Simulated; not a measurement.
# Charge state 0 of Cu_Al in AlN (F-43m)

One charge state (0) of a substitutional impurity in AlN (F-43m), run in a cell of 54 host atoms with 1 Al taken out and 1 Cu put in.

Calculated with an electronic-structure code; plane-wave PAW DFT, r2SCAN; relaxation and single points of a defect supercell.

### Step 1. Starting point

The cell holds 54 atoms: 26 Al, 27 N and 1 Cu. Its edges and angles: a = 9.269 Å, b = 9.269 Å, c = 9.269 Å, α = 60.0°, β = 60.0°, γ = 60.0°. It derives from AlN (space group F-43m). Nearest the centre at fractional (0.333, 0.667, 0.667): Cu35 at 0.00 Å, N34 at 1.89 Å, N30 at 1.89 Å, N18 at 1.89 Å, N36 at 1.89 Å, Al23 at 3.09 Å, Al31 at 3.09 Å, Al5 at 3.09 Å.

Structure file:

```xyz
54
Lattice="0.0000 6.5542 6.5542 6.5542 0.0000 6.5542 6.5542 6.5542 0.0000" Properties=species:S:1:pos:R:3 pbc="T T T"
Al    0.0000    0.0000    0.0000
N     1.0924    1.0924    1.0924
Al    2.1847    2.1847    0.0000
N     3.2771    3.2771    1.0924
Al    4.3695    4.3695    0.0000
N     5.4618    5.4618    1.0924
Al    2.1847    0.0000    2.1847
N     3.2771    1.0924    3.2771
Al    4.3695    2.1847    2.1847
N     5.4618    3.2771    3.2771
Al    6.5542    4.3695    2.1847
N     7.6466    5.4618    3.2771
Al    4.3695    0.0000    4.3695
N     5.4618    1.0924    5.4618
Al    6.5542    2.1847    4.3695
N     7.6466    3.2771    5.4618
Al    8.7389    4.3695    4.3695
N     9.8313    5.4618    5.4618
Al    0.0000    2.1847    2.1847
N     1.0924    3.2771    3.2771
Al    2.1847    4.3695    2.1847
N     3.2771    5.4618    3.2771
Al    4.3695    6.5542    2.1847
N     5.4618    7.6466    3.2771
Al    2.1847    2.1847    4.3695
N     3.2771    3.2771    5.4618
Al    4.3695    4.3695    4.3695
N     5.4618    5.4618    5.4618
Al    6.5542    6.5542    4.3695
N     7.6466    7.6466    5.4618
Al    4.3695    2.1847    6.5542
N     5.4618    3.2771    7.6466
Al    6.5542    4.3695    6.5542
N     7.6466    5.4618    7.6466
Cu    8.7389    6.5542    6.5542
N     9.8313    7.6466    7.6466
Al    0.0000    4.3695    4.3695
N     1.0924    5.4618    5.4618
Al    2.1847    6.5542    4.3695
N     3.2771    7.6466    5.4618
Al    4.3695    8.7389    4.3695
N     5.4618    9.8313    5.4618
Al    2.1847    4.3695    6.5542
N     3.2771    5.4618    7.6466
Al    4.3695    6.5542    6.5542
N     5.4618    7.6466    7.6466
Al    6.5542    8.7389    6.5542
N     7.6466    9.8313    7.6466
Al    4.3695    4.3695    8.7389
N     5.4618    5.4618    9.8313
Al    6.5542    6.5542    8.7389
N     7.6466    7.6466    9.8313
Al    8.7389    8.7389    8.7389
N     9.8313    9.8313    9.8313
```

Screening for the image-charge correction: ε∞ = 4.64, ε0 = 8.51, computed on the host (DFPT, PBEsol, on the r2SCAN cell), and a cell off the functional's own equilibrium shifts the ionic part.

The cell's shortest repeat is 9.3 Å.

The total moment is held at 2 μB.

### Step 2. Geometry, r2SCAN

Each atom starts 0.05 Å or so off its site in a random direction: a symmetric start keeps its symmetry, and would miss off-centre moves and Jahn–Teller distortions. Forces are taken at one point at (¼, ¼, ¼). The moment is locked at 2 μB to get this spin state; other moments, where tried, are runs of their own.

q0_M2.relax/input.yaml

```yaml
crystal:
  lattice:
    - [0.0, 6.55418986, 6.55418986]
    - [6.55418986, 0.0, 6.55418986]
    - [6.55418986, 6.55418986, 0.0]
  atoms:
    - { symbol: Al, position: [0.0, 0.0, 0.0] }
    - { symbol: "N", position: [0.08333333, 0.08333333, 0.08333333] }
    - { symbol: Al, position: [0.0, 0.0, 0.33333333] }
    - { symbol: "N", position: [0.08333333, 0.08333333, 0.41666667] }
    - { symbol: Al, position: [0.0, 0.0, 0.66666667] }
    - { symbol: "N", position: [0.08333333, 0.08333333, 0.75] }
    - { symbol: Al, position: [0.0, 0.33333333, 0.0] }
    - { symbol: "N", position: [0.08333333, 0.41666667, 0.08333333] }
    - { symbol: Al, position: [0.0, 0.33333333, 0.33333333] }
    - { symbol: "N", position: [0.08333333, 0.41666667, 0.41666667] }
    - { symbol: Al, position: [0.0, 0.33333333, 0.66666667] }
    - { symbol: "N", position: [0.08333333, 0.41666667, 0.75] }
    - { symbol: Al, position: [0.0, 0.66666667, 0.0] }
    - { symbol: "N", position: [0.08333333, 0.75, 0.08333333] }
    - { symbol: Al, position: [0.0, 0.66666667, 0.33333333] }
    - { symbol: "N", position: [0.08333333, 0.75, 0.41666667] }
    - { symbol: Al, position: [0.0, 0.66666667, 0.66666667] }
    - { symbol: "N", position: [0.08333333, 0.75, 0.75] }
    - { symbol: Al, position: [0.33333333, 0.0, 0.0] }
    - { symbol: "N", position: [0.41666667, 0.08333333, 0.08333333] }
    - { symbol: Al, position: [0.33333333, 0.0, 0.33333333] }
    - { symbol: "N", position: [0.41666667, 0.08333333, 0.41666667] }
    - { symbol: Al, position: [0.33333333, 0.0, 0.66666667] }
    - { symbol: "N", position: [0.41666667, 0.08333333, 0.75] }
    - { symbol: Al, position: [0.33333333, 0.33333333, 0.0] }
    - { symbol: "N", position: [0.41666667, 0.41666667, 0.08333333] }
    - { symbol: Al, position: [0.33333333, 0.33333333, 0.33333333] }
    - { symbol: "N", position: [0.41666667, 0.41666667, 0.41666667] }
    - { symbol: Al, position: [0.33333333, 0.33333333, 0.66666667] }
    - { symbol: "N", position: [0.41666667, 0.41666667, 0.75] }
    - { symbol: Al, position: [0.33333333, 0.66666667, 0.0] }
    - { symbol: "N", position: [0.41666667, 0.75, 0.08333333] }
    - { symbol: Al, position: [0.33333333, 0.66666667, 0.33333333] }
    - { symbol: "N", position: [0.41666667, 0.75, 0.41666667] }
    - { symbol: Cu, position: [0.33333333, 0.66666667, 0.66666667], spin: 2.0 }
    - { symbol: "N", position: [0.41666667, 0.75, 0.75] }
    - { symbol: Al, position: [0.66666667, 0.0, 0.0] }
    - { symbol: "N", position: [0.75, 0.08333333, 0.08333333] }
    - { symbol: Al, position: [0.66666667, 0.0, 0.33333333] }
    - { symbol: "N", position: [0.75, 0.08333333, 0.41666667] }
    - { symbol: Al, position: [0.66666667, 0.0, 0.66666667] }
    - { symbol: "N", position: [0.75, 0.08333333, 0.75] }
    - { symbol: Al, position: [0.66666667, 0.33333333, 0.0] }
    - { symbol: "N", position: [0.75, 0.41666667, 0.08333333] }
    - { symbol: Al, position: [0.66666667, 0.33333333, 0.33333333] }
    - { symbol: "N", position: [0.75, 0.41666667, 0.41666667] }
    - { symbol: Al, position: [0.66666667, 0.33333333, 0.66666667] }
    - { symbol: "N", position: [0.75, 0.41666667, 0.75] }
    - { symbol: Al, position: [0.66666667, 0.66666667, 0.0] }
    - { symbol: "N", position: [0.75, 0.75, 0.08333333] }
    - { symbol: Al, position: [0.66666667, 0.66666667, 0.33333333] }
    - { symbol: "N", position: [0.75, 0.75, 0.41666667] }
    - { symbol: Al, position: [0.66666667, 0.66666667, 0.66666667] }
    - { symbol: "N", position: [0.75, 0.75, 0.75] }
  host:
    repeats: [3, 3, 3]
    atoms:
      - { symbol: Al, position: [0.0, 0.0, 0.0] }
      - { symbol: "N", position: [0.25, 0.25, 0.25] }
basis:
  ecutwfc: 500
  xc_grid: 2
hamiltonian:
  xc: r2scan
  pseudopotentials: { kind: paw, paw: { folder: soft_1 } }
kpoints:
  mp_grid: { grid: [1, 1, 1], shift: [0.25, 0.25, 0.25] }
magnetization:
  spin_polarized: true
  initial_magnetization: 2
  spin_locking: { lock_magnetization: hard }
scf:
  occupations: { method: fixed }
  max_iter: 60
output:
  forces: true
  charged_corrections:
    epsilon: 4.64
    static_epsilon: 8.51
    defect_position: [0.333333, 0.666667, 0.666667]
relax:
  f_tol: 0.02
  max_steps: 80
  random_displacement: { amplitude: 0.05, seed: 8992 }
checkpoint:
  write: "../q0_M2.relax.run"
  compress: false
  write_wavefunctions: true
  write_every: 100000
```

Launch:

```
$ dft run input.yaml --threads 4 --pin off --max-ram 7536MiB --backend cpu --events-out ev --progress --plain --runs-dir out
```

Numbers of over 12 decimals in the logs are rounded to 6 here.

Output:

```text
[... repeated set-up lines and file paths are left out, and long positions are rounded to six places ...]
Warning: This run holds its total moment fixed (magnetization.spin_locking.lock_magnetization: hard) and mixes its density by anderson or broyden (scf.mixing.algorithm, typed or taken by auto). [...]
Engine: dft, aarch64-unknown-linux-gnu
Pseudopotentials: kind: paw
Pseudopotential: Al, paw, valence charge 3, recommended cutoff 500 eV (meta_gga), soft_1/Al.paw
Pseudopotential: N, paw, valence charge 5, recommended cutoff 500 eV (meta_gga), soft_1/N.paw
Pseudopotential: Cu, paw, valence charge 19, recommended cutoff 500 eV (meta_gga), soft_1/Cu.paw
Functional definition: r2SCAN
  parameter k0 = 0.174
  parameter k1 = 0.065
  parameter a1 = 4.9479
  exchange = r2scan_x(k0 = k0, k1 = k1, a1 = a1)
  correlation = r2scan_c
Crystal: 54 atoms, lattice volume = 563.102 Å³
Basis set: ecut = 500 eV, 14331 PW (Γ), exchange–correlation on 144×144×144 points (8 copies of the dense FFT grid, shifted against one another)
Bands: 171, of which v1, the nominal top of the filled ones, is band 116 counted from 1 (115 counted from 0)
Symmetry: 1 space group operations
k-points: 1
Non-local potential: Al, projectors of the file, l = 0: 2, l = 1: 2, l = 2: 1
Non-local potential: N, projectors of the file, l = 0: 2, l = 1: 2, l = 2: 1
Non-local potential: Cu, projectors of the file, l = 0: 3, l = 1: 2, l = 2: 3, l = 3: 1
PAW form: soft (Blöchl's): semilocal exchange-correlation on the pseudo side does not see the compensation charge
PAW frozen core: Al, regenerated for the run's functional (the file was generated under x = pbe(κ = 0.804, μ = 0.219515), c = pbe(β = 0.066725))
PAW frozen core: N, regenerated for the run's functional (the file was generated under x = pbe(κ = 0.804, μ = 0.219515), c = pbe(β = 0.066725))
PAW frozen core: Cu, regenerated for the run's functional (the file was generated under x = pbe(κ = 0.804, μ = 0.219515), c = pbe(β = 0.066725))
PAW one-centre angular grid: Al, 302 points (default); XC on 160 Gauss nodes
PAW one-centre angular grid: N, 302 points (default); XC on 160 Gauss nodes
PAW one-centre angular grid: Cu, 590 points (default); XC on 160 Gauss nodes
Initial density: superposition of atomic densities (chi_scale 0.1, normalization cell, long waves kept (reshape's long-wave potential 0.22 eV rms))
Starting moments: Σ|m| = 2 μB on 1 of 54 sites
Initial wavefunctions: pseudopotential atomic-orbital guess
Functional: x = r2scan, c = r2scan; τ floored in thin density (d = 2e-4 eV/Å³)
SCF iter   1: F=—  HF=-31174.302744 eV  |F-HF|=—  |Δ(HF+E_count)|=         —  Δρ=7.07e-2 (↑7.02e-2 ↓7.07e-2)  dr2=1.24e2  dr2_τ=3.63e0  dr2_m=2.64e0  M=2.000 μB ∫|m|=2.023 μB  β_m=1.20  ethr=3.10e-3  ⟨swp⟩=5.0  Hψ=1093  notcnv=0  defer=100
preconditioner: auto → Resta (q_TF=auto, 2.353 Å⁻¹)  ε∞=3.5  [insulator: Δε(μ)=0.060 eV  Ē_g=14.959 eV  n_scr=136 (ndim 8)  ℏωp=23.4 eV  f_vac=0.000  ε∞_Penn≈3.5]
spin=Collinear: Resta preconditioning applied to the charge; magnetization (m = ρ↑ − ρ↓) channel mixes plain (no charge-response kernel on spin).
SCF iter   2: F=—  HF=-31149.406298 eV  |F-HF|=—  |Δ(HF+E_count)|=    2.49e1  Δρ=3.56e-2 (↑3.56e-2 ↓3.50e-2)  dr2=3.47e1  dr2_τ=2.73e-1  dr2_m=2.86e-2  M=2.000 μB ∫|m|=2.173 μB  β_m=1.20  ethr=3.10e-3  ⟨swp⟩=3.0  Hψ=600  notcnv=0  defer=105  κ⁻¹=1.0e0(r=1)
SCF iter   3: F=—  HF=-31147.236997 eV  |F-HF|=—  |Δ(HF+E_count)|=    2.17e0  Δρ=1.82e-2 (↑1.82e-2 ↓1.80e-2)  dr2=4.84e0  dr2_τ=4.74e-2  dr2_m=1.94e-2  M=2.000 μB ∫|m|=2.253 μB  β_m=1.20  ethr=3.10e-3  ⟨swp⟩=3.0  Hψ=485  notcnv=0  defer=104  κ⁻¹=8.8e-2(r=2)
SCF iter   4: F=—  HF=-31148.018939 eV  |F-HF|=—  |Δ(HF+E_count)|=   7.82e-1  Δρ=1.25e-2 (↑1.25e-2 ↓1.23e-2)  dr2=1.72e0  dr2_τ=2.54e-2  dr2_m=7.73e-3  M=2.000 μB ∫|m|=2.216 μB  β_m=1.20  ethr=2.09e-3  ⟨swp⟩=2.0  Hψ=480  notcnv=0  defer=105  κ⁻¹=9.0e-3(r=3)
SCF iter   5: F=—  HF=-31148.300267 eV  |F-HF|=—  |Δ(HF+E_count)|=   2.81e-1  Δρ=7.01e-3 (↑3.51e-3 ↓7.01e-3)  dr2=2.64e-1  dr2_τ=3.23e-3  dr2_m=5.37e-2  M=2.000 μB ∫|m|=2.197 μB  β_m=1.20  ethr=7.43e-4  ⟨swp⟩=2.0  Hψ=293  notcnv=0  defer=105  κ⁻¹=5.9e-3(r=4)
SCF iter   6: F=—  HF=-31148.357617 eV  |F-HF|=—  |Δ(HF+E_count)|=   5.74e-2  Δρ=1.48e-3 (↑1.48e-3 ↓1.47e-3)  dr2=2.83e-2  dr2_τ=4.56e-4  dr2_m=2.73e-4  M=2.000 μB ∫|m|=2.178 μB  β_m=1.20  ethr=1.14e-4  ⟨swp⟩=2.0  Hψ=593  notcnv=0  defer=106  κ⁻¹=4.5e-4(r=5)
SCF iter   7: F=—  HF=-31148.360382 eV  |F-HF|=—  |Δ(HF+E_count)|=   2.76e-3  Δρ=1.05e-3 (↑8.36e-4 ↓1.05e-3)  dr2=1.00e-2  dr2_τ=1.54e-4  dr2_m=3.04e-4  M=2.000 μB ∫|m|=2.183 μB  β_m=1.20  ethr=1.22e-5  ⟨swp⟩=2.0  Hψ=249  notcnv=0  defer=106  κ⁻¹=6.4e-5(r=6)
SCF iter   8: F=—  HF=-31148.360882 eV  |F-HF|=—  |Δ(HF+E_count)|=   5.00e-4  Δρ=3.57e-4 (↑3.34e-4 ↓3.57e-4)  dr2=1.47e-3  dr2_τ=2.14e-5  dr2_m=1.51e-5  M=2.000 μB ∫|m|=2.187 μB  β_m=1.20  ethr=4.33e-6  ⟨swp⟩=2.0  Hψ=449  notcnv=0  defer=106  κ⁻¹=4.2e-6(r=7)
SCF iter   9: F=—  HF=-31148.361890 eV  |F-HF|=—  |Δ(HF+E_count)|=   1.01e-3  Δρ=4.62e-4 (↑1.72e-4 ↓4.62e-4)  dr2=1.47e-3  dr2_τ=4.81e-6  dr2_m=1.39e-4  M=2.000 μB ∫|m|=2.184 μB  β_m=1.20  ethr=6.32e-7  ⟨swp⟩=2.0  Hψ=478  notcnv=0  defer=106  κ⁻¹=1.2e-6(r=8)
[...]
relax step   2: F+E_penalty+E_count = -31149.70668301 eV  Δ(F+E_penalty+E_count) = -1.345e0 eV  max|allowed force component| = 1.500e0 eV/Å  Δτ_max = 0.0799 Å  (8 SCF iters, dr2 threshold 1.00e-4 eV, accepted)
relax step   3: F+E_penalty+E_count = -31150.31918431 eV  Δ(F+E_penalty+E_count) = -6.125e-1 eV  max|allowed force component| = 2.565e-1 eV/Å  Δτ_max = 0.0953 Å  (9 SCF iters, dr2 threshold 1.00e-4 eV, accepted)
relax step   4: F+E_penalty+E_count = -31150.29313814 eV  Δ(F+E_penalty+E_count) = +2.605e-2 eV  max|allowed force component| = 3.439e-1 eV/Å  Δτ_max = 0.0760 Å  (10 SCF iters, dr2 threshold 4.11e-6 eV, rejected (line search))
relax step   5: F+E_penalty+E_count = -31150.33411421 eV  Δ(F+E_penalty+E_count) = -1.493e-2 eV  max|allowed force component| = 3.252e-2 eV/Å  Δτ_max = 0.0338 Å  (12 SCF iters, accepted)
[...]
relax step   6: F+E_penalty+E_count = -31150.33432814 eV  Δ(F+E_penalty+E_count) = -2.139e-4 eV  max|allowed force component| = 1.515e-2 eV/Å  Δτ_max = 0.0032 Å  (8 SCF iters, accepted)
NSCF: frozen V_eff on 1 k-points
the band table was solved once a step of the walk had ended and its energy, with any forces and stress, was formed, with the checks that follow a solve (1942 applications of the Hamiltonian). They found nothing against the state; [...]
iter 1 solved again at ethr=1.28e-11 eV; its pass at ethr=3.10e-3 eV (dr2=2.96e-8 eV) is discarded
SCF iter   1: F=—  HF=-31150.334328 eV  |F-HF|=—  |Δ(HF+E_count)|=         —  Δρ=1.96e-6 (↑1.81e-6 ↓1.96e-6)  dr2=2.95e-8  dr2_τ=2.95e-10  dr2_m=3.84e-10  M=2.000 μB ∫|m|=2.213 μB  β_m=1.20  ethr=1.28e-11  ⟨swp⟩=1.0  Hψ=952  notcnv=0
SCF iter   2: F=-31150.334328 eV  HF=-31150.334328 eV  |F-HF|=3.08e-8  |Δ(HF+E_count)|=   2.60e-8  Δρ=1.63e-6 (↑1.36e-6 ↓1.63e-6)  dr2=1.90e-8  dr2_τ=1.32e-10  dr2_m=1.34e-10  M=2.000 μB ∫|m|=2.213 μB  ethr=1.27e-11  ⟨swp⟩=3.0  Hψ=585  notcnv=0
SCF 7 converged in 2 iterations: F = -31150.334328 eV  dr2 = 1.90e-8
NSCF: frozen V_eff on 1 k-points
the band table was solved once a step of the walk had ended and its energy, with any forces and stress, was formed, with the checks that follow a solve (1332 applications of the Hamiltonian). They found nothing against the state; [...]
SCF converged after 2 iterations
Stability not checked: this state was not tested for a lower state beside it, because the mixer in use, unlike msr1, does not test its closes by its own steps (another_mixer; see scf.mixing.algorithm and scf.lower_state_search)
Magnetization: 2.0000 μB (117.0000 up, 115.0000 down)
Absolute magnetization: 2.2205 μB (∫|ρ↑−ρ↓|, with the PAW one-centre terms)
Spin contamination: 0.0091 ħ² per cell (⟨S²⟩ above its minimum at these occupations)
Per-site moments (μB) at R_I (Å): [(2.3871858103233444e-5, 0.779868), (-0.000153896, 0.779701), (2.4940264622033164e-5, 0.779489), [... 51 left out ...]
Free energy (F): -31150.334328 eV
Harris-Foulkes:  -31150.334328 eV  (|F-HF|=3.08e-8)
Internal energy: -31150.334328 eV  (E = F + TS)
E sigma→0 (E₀):  -31150.334328 eV
Fermi energy:    7.711274 (↑ 7.445613, ↓ 7.711274) eV
--- Per-component energies (eV) ---
  E_band       = -226.096069
  E_kinetic    = 4493.241925
  E_local      = -13112.697740  (includes V_loc(G=0)·N_el)
  E_nonlocal   = 2055.836613
  E_hartree    = 5413.857585
  E_xc         = -2624.147011
  E_vxc        = -3237.207096  (∫ρ·V_xc dr)
  E_paw        = -17681.028301  (= ΣΔE_a)
  E_vpaw       = -1426.704702  (= ΣTr[D̂ρ^β])
  E_aug_tail   = 0.000229  (compensation charges beyond the density's cutoff)
  E_vtau       = 173.718671  (kinetic-family band-sum trace: ∫τ·v_τ [+ j·A + Jᵃ·Aᵃ] dr)
  E_ewald      = -9692.735462
  E_core_change = -2.662167  (= ΣΔE_core)
  E_smearing   = -0.000000  (= −TS)
  E_closure    = -0.000000  (closes the sum)
  Σ components = -31150.334328   (vs F -31150.334328, Δ=0.00e0)
--- Forces (eV/Å), atoms counted from 1 ---
  atom   1  Al    -0.00188160    -0.00196273    -0.00008791
  atom   2  N      0.00014824    -0.00020948    -0.00116132
  [... 2 atoms left out ...]
  atom   5  Al    -0.00111415     0.00516123    -0.00052535
  [... 7 atoms left out ...]
  atom  13  Al    -0.00215692    -0.00304804     0.00615869
  [... 4 atoms left out ...]
  atom  18  N     -0.00202820    -0.00242644    -0.00324071
  [... 4 atoms left out ...]
  atom  23  Al    -0.00227074     0.00086936    -0.00416881
  [... 6 atoms left out ...]
  atom  30  N      0.00153570     0.00753411     0.00360421
  atom  31  Al    -0.00496057    -0.00584505     0.00366509
  [... 2 atoms left out ...]
  atom  34  N      0.00318025     0.00565498    -0.00526085
  atom  35  Cu     0.00077664    -0.01522048    -0.00034101
  atom  36  N     -0.00377935     0.01308357     0.00290154
  [... 16 atoms left out ...]
  atom  53  Al     0.00626527    -0.00342611    -0.00403719
  [... 1 atom left out ...]
  max |Σ_I F_I| component: 4.29e-3 eV/Å
--- Band table (eV) ---
  k-point 0 ↑: bands = ["-109.6328", "-65.5855", "-65.5786", "-65.0838", [... 163 left out ...] "18.0263", "18.1360", "18.8271", "18.9995"]
  k-point 0 ↓: bands = ["-108.3957", "-64.2810", "-64.2781", "-64.0917", [... 163 left out ...] "18.0999", "18.1827", "18.8375", "19.0099"]
--- Relaxed structure (6 steps of the walk, 5 accepted, 0 SCFs on fresh bases) ---
  F+E_penalty+E_count = -31150.33432814 eV   max|allowed force component| = 1.515e-2 eV/Å
  atoms:
    - { symbol: Al, position: [0.000110, -0.000334, -0.000360] }
    - { symbol: N, position: [0.083500, 0.083300, 0.083301] }
    [... 2 atoms left out ...]
    - { symbol: Al, position: [0.000931, 0.001269, 0.665139] }
    [... 7 atoms left out ...]
    - { symbol: Al, position: [0.000925, 0.665113, 0.001311] }
    [... 4 atoms left out ...]
    - { symbol: N, position: [0.073064, 0.752063, 0.752110] }
    [... 4 atoms left out ...]
    - { symbol: Al, position: [0.333901, -0.000199, 0.667193] }
    [... 6 atoms left out ...]
    - { symbol: N, position: [0.418712, 0.406206, 0.751975] }
    - { symbol: Al, position: [0.333913, 0.667287, -0.000312] }
    [... 2 atoms left out ...]
    - { symbol: N, position: [0.418855, 0.752064, 0.406187] }
    - { symbol: Cu, position: [0.335453, 0.668262, 0.668596] }
    - { symbol: N, position: [0.421601, 0.755217, 0.754987] }
    [... 16 atoms left out ...]
    - { symbol: Al, position: [0.666348, 0.667300, 0.667212] }
    [... 1 atom left out ...]
```

The job ended after 1.9 min (4 threads of Arm Neoverse V2, shared host; peak memory 1.9 GiB).

Step by step:

```csv
step,energy less that of the first step (eV),largest force component (eV/Å)
1,0.0000,2.6511
2,-1.3448,1.4996
3,-1.9573,0.2565
4,-1.9312,0.3439
5,-1.9722,0.0325
6,-1.9724,0.0151
```

Relaxation step 4 was tried and not accepted.

The atoms that moved most (Å, from the sites as typed, ahead of the random displacement, the mean shift of all atoms taken out):

```csv
atom,dx,dy,dz,length
N36,0.068,0.066,0.068,0.117
N30,-0.054,0.027,-0.054,0.081
N34,-0.054,-0.053,0.029,0.081
N18,0.029,-0.052,-0.053,0.080
Cu35,0.024,0.028,0.025,0.045
Al29,-0.013,-0.019,-0.013,0.026
Al33,-0.012,-0.012,-0.019,0.026
Al17,-0.019,-0.012,-0.012,0.025
```

The largest force component ends at 0.0151 eV/Å, within the tolerance of 0.02 eV/Å. The energy fell by 1.97 eV, counted from the randomly displaced start.

Neighbours of Cu35 at the end:

```csv
atom,distance (Å)
N36,1.964
N30,1.984
N18,1.987
N34,1.987
Al53,3.056
Al31,3.057
Al23,3.059
Al47,3.089
Al25,3.090
Al51,3.091
Al13,3.093
Al21,3.093
Al5,3.094
Al29,3.143
Al33,3.144
Al17,3.144
```

[end of part 1 of 2]

[Logs are printed without paths, hosts, clocks, repeated set-up lines and the standing remarks that a program may print on its own settings, such as how far it seeks lower states.]

[Hosts, paths, dates, database ids (printed as entryN), source tags and the programs' standing remarks are cut or masked in the printed files.]

[A defect's name tells the site on which it was built; relaxed atoms can leave that site.]

[For some hosts the program warned that the k-mesh of the response run may be too coarse for force constants and the static dielectric constant; such warnings are not shown here.]
